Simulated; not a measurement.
# Cost against accuracy in the optics of ZnCl2 (model structure)

Settings are changed, step by step, from a base run on ZnCl2 (model structure). The structure is a model built here, which may or may not match a known phase.

Calculated with an electronic-structure code; DFT, PBE, plane-wave PAW, default files, scalar-relativistic, independent-particle optical response without local fields.

This is a report of a sequence of runs, with most program output left out.

**1. The structure**

The cell holds 3 atoms: 1 Zn and 2 Cl. Cell: a = 3.638 Å, b = 3.638 Å, c = 29.221 Å, α = 90.0°, β = 90.0°, γ = 60.2°. All Cd replaced by Zn in a single layer of CdCl2. Vacuum lies along c. The height across the vacuum is the one that the program set for its solve, not the one typed.

**2. Relaxation**

Spectra hang on bond lengths, so the cell is first brought to its minimum.

This step: DFT, PBE, plane-wave PAW, default files, scalar-relativistic, relaxation.

File input.yaml:

```yaml
crystal:
  lattice:
    - [3.63839515, 0.0, 0.0]
    - [1.80702624, 3.15763662, 0.0]
    - [0.0, 0.0, 18.87396684]
  atoms:
    - { symbol: Zn, position: [0.66717091, 0.66549302, 0.5] }
    - { symbol: Cl, position: [0.0, 0.0, 0.57180388] }
    - { symbol: Cl, position: [0.33434183, 0.33098603, 0.42819612] }
  periodic: [true, true, false]
kpoints:
  mp_grid: { grid: [8, 8, 1] }
scf:
  occupations: { method: fermi_dirac, width: 0.05 }
hamiltonian:
  xc: pbe
  pseudopotentials: { kind: paw }
output:
  forces: true
  stress: true
relax:
  f_tol: 0.02
  max_steps: 50
  cell: {}
```

Command:

```console
$ dft run input.yaml --threads 4 --pin off --max-ram 8192MiB --backend cpu --events-out ev --progress --plain --runs-dir out
```

The job ended after 9.5 s (4 threads of Intel Xeon 6975P-C (Granite Rapids), shared host; peak memory 0.73 GiB; 35 s of CPU time).

With the open boundary the program solves in a cell lengthened to 29.2 Å along the normal; volumes below are of that cell.

Step by step:

```
step  energy less that of the first step (eV)  largest force component (eV/Å)  volume (Å³)
   1                                   0.0000                          0.0234       335.71
   2                                  -0.0040                          0.0382       331.74
   3                                   0.0039                          0.2670       326.52
   4                                  -0.0054                          0.0032       329.19
   5                                  -0.0056                          0.0016       328.16
  6*                                  -0.0052                          0.0016       328.16
```

Relaxation steps marked * repeat the geometry before them on a plane-wave basis chosen anew for their cell, so energy and pressure can jump there. Relaxation step 3 was tried and not accepted.

The run keeps the 2 symmetry operations that it works with, so distortions that break them were not tested.

| cell as run | before | after | change |
| --- | --- | --- | --- |
| a (Å) | 3.638 | 3.601 | -1.0 % |
| b (Å) | 3.638 | 3.599 | -1.1 % |
| γ (°) | 60.22 | 60.05 | -0.3 % |

The atoms that moved most (Å, along periodic axes as changes of fractional coordinates times the final cell, across vacuum about the mean position):

| atom | dx | dy | dz | length |
| --- | --- | --- | --- | --- |
| Cl2 | -0.002 | -0.004 | 0.013 | 0.013 |
| Cl3 | 0.002 | 0.004 | -0.013 | 0.013 |

Final coordinates:

```cif
data_structure
_symmetry_space_group_name_H-M 'P 1'
_symmetry_Int_Tables_number 1
_cell_length_a 3.6012
_cell_length_b 3.5990
_cell_length_c 29.2209
_cell_angle_alpha 90.000
_cell_angle_beta 90.000
_cell_angle_gamma 60.053
_cell_volume 328.16
loop_
_atom_site_label
_atom_site_type_symbol
_atom_site_fract_x
_atom_site_fract_y
_atom_site_fract_z
_atom_site_occupancy
Zn1 Zn 0.66717 0.66549 0.32295 1
Cl2 Cl 0.99999 0.99884 0.36976 1
Cl3 Cl 0.33435 0.33215 0.27614 1
```

The relaxation ends with a largest force component of 0.0016 eV/Å.

**3. Spectrum**

With the density converged, the vertical transitions are summed over the zone.

This step: DFT, PBE, plane-wave PAW, default files, scalar-relativistic, independent-particle optical response without local fields.

File input.yaml:

```yaml
crystal:
  lattice:
    - [3.6011712453, 0.0046541431, 0.0]
    - [1.7925779798, 3.1208324033, 0.0]
    - [0.0, 0.0, 17.74]
  atoms:
    - { symbol: Zn, position: [0.6671709133, 0.6654930167, 0.5] }
    - { symbol: Cl, position: [-7.529e-06, -0.0011633235, 0.577104695] }
    - { symbol: Cl, position: [0.3343493557, 0.3321493568, 0.422895305] }
kpoints:
  mp_grid: { grid: [9, 9, 1] }
scf:
  occupations: { method: fixed }
hamiltonian:
  xc: pbe
  pseudopotentials: { kind: paw }
output:
  optics:
    e_range: [0, 15]
    de: 0.05
    sigma: 0.1
    nscf_kmesh: { grid: [16, 16, 1] }
    bands: { spectra_wanted_up_to: 15 }
```

The job ended after 22 s (4 threads; peak memory 1.9 GiB; 85 s of CPU time).

Numbers from this step:

- static polarisability along x: 1.439 Å
- onset (0.5 % absorbance, or the direct gap if higher): 4.775 eV
- strongest absorbance peak: 7.564 eV
- peak absorbance: 20.27 %
- least direct gap on the mesh: 4.477 eV
- bands summed: 46
- spectra valid up to: 19.91 eV
- program's estimate of the k-sum error in Im epsilon: 0.07 %
- electrons in the f-sum: 13.62

The absorbance of the free sheet, E ∥ x or y has structure finer than the step of the table below, so its rows give means over 0.5 eV, whole bins alone (the curve runs from 0 to 15 eV). Peaks (eV: height): 6.30: 17.3, 7.55: 20.2, 9.25: 14.8, 10.25: 16.4, 11.25: 15.1, 12.70: 10.5.

Absorbance of the free sheet, E ∥ x or y against photon energy; means over each step:

photon energy (eV), absorbance of the free sheet, E ∥ x or y (%) and a bar:
```
      4.0        0.0 
      4.5        0.1 
      5.0        2.3 ####
      5.5        3.6 #######
      6.0        5.2 ##########
      6.5       12.3 #######################
      7.0        8.5 ################
      7.5       16.3 ##############################
      8.0       11.4 #####################
      8.5        6.8 #############
      9.0        9.6 ##################
      9.5       10.9 ####################
     10.0       12.7 #######################
     10.5       13.2 ########################
     11.0       11.1 #####################
     11.5       12.0 ######################
     12.0        7.9 ###############
     12.5        9.3 #################
     13.0        7.7 ##############
     13.5        8.1 ###############
     14.0        5.4 ##########
     14.5        6.4 ############
```

**4. Line width, 0.03 eV**

Only the lines' width or shape changes, not the transitions.

Changes to input.yaml since step 3:

```diff
@@ -20,3 +20,3 @@
     de: 0.05
-    sigma: 0.1
+    sigma: 0.03
     nscf_kmesh: { grid: [16, 16, 1] }
```

The job ended after 23 s (4 threads; peak memory 1.9 GiB).

Numbers from this step:

```
onset (0.5 % absorbance, or the direct gap if higher) : 4.844 eV
strongest absorbance peak                             : 7.553 eV
peak absorbance                                       : 25.57 %
bands summed                                          : 45
spectra valid up to                                   : 20.08 eV
electrons in the f-sum                                : 13.56
```

The static polarisability stays at 1.44 Å, the least direct gap stays at 4.48 eV, the onset goes from 4.78 to 4.84 eV and the strongest peak hardly moves (7.564 to 7.553 eV), at about the same cost.

**5. Outcome**

| Item | Value |
| --- | --- |
| static polarisability along x | 1.44 Å |
| onset (0.5 % absorbance, or the direct gap if higher) | 4.78 eV |
| strongest absorbance peak | 7.56 eV |
| peak absorbance | 20.3 % |

What this shows: The static polarisability changes by under 1 % in “line width, 0.03 eV”. In the base run the highest peak of the absorbance is 20.3 % of normally incident light, at 7.56 eV (E ∥ x, up to 15 eV). Excitons and phonon-assisted transitions are missing, and so are local fields; PBE gaps are as a rule too small, which pulls the onset down and the polarisability up. In the base run ε includes the program's bounded estimate of what the bands above those summed add. In the base run the cell is 17.7 Å high, and the in-plane polarisability is (ε − 1) times that height over 4π; a run in another cell uses its own height.

[Logs are printed without paths, hosts, clocks, repeated set-up lines and the standing remarks that a program may print on its own settings, such as how far it seeks lower states.]

[Hosts, paths, dates, database ids (printed as entryN), source tags and the programs' standing remarks are cut or masked in the printed files.]
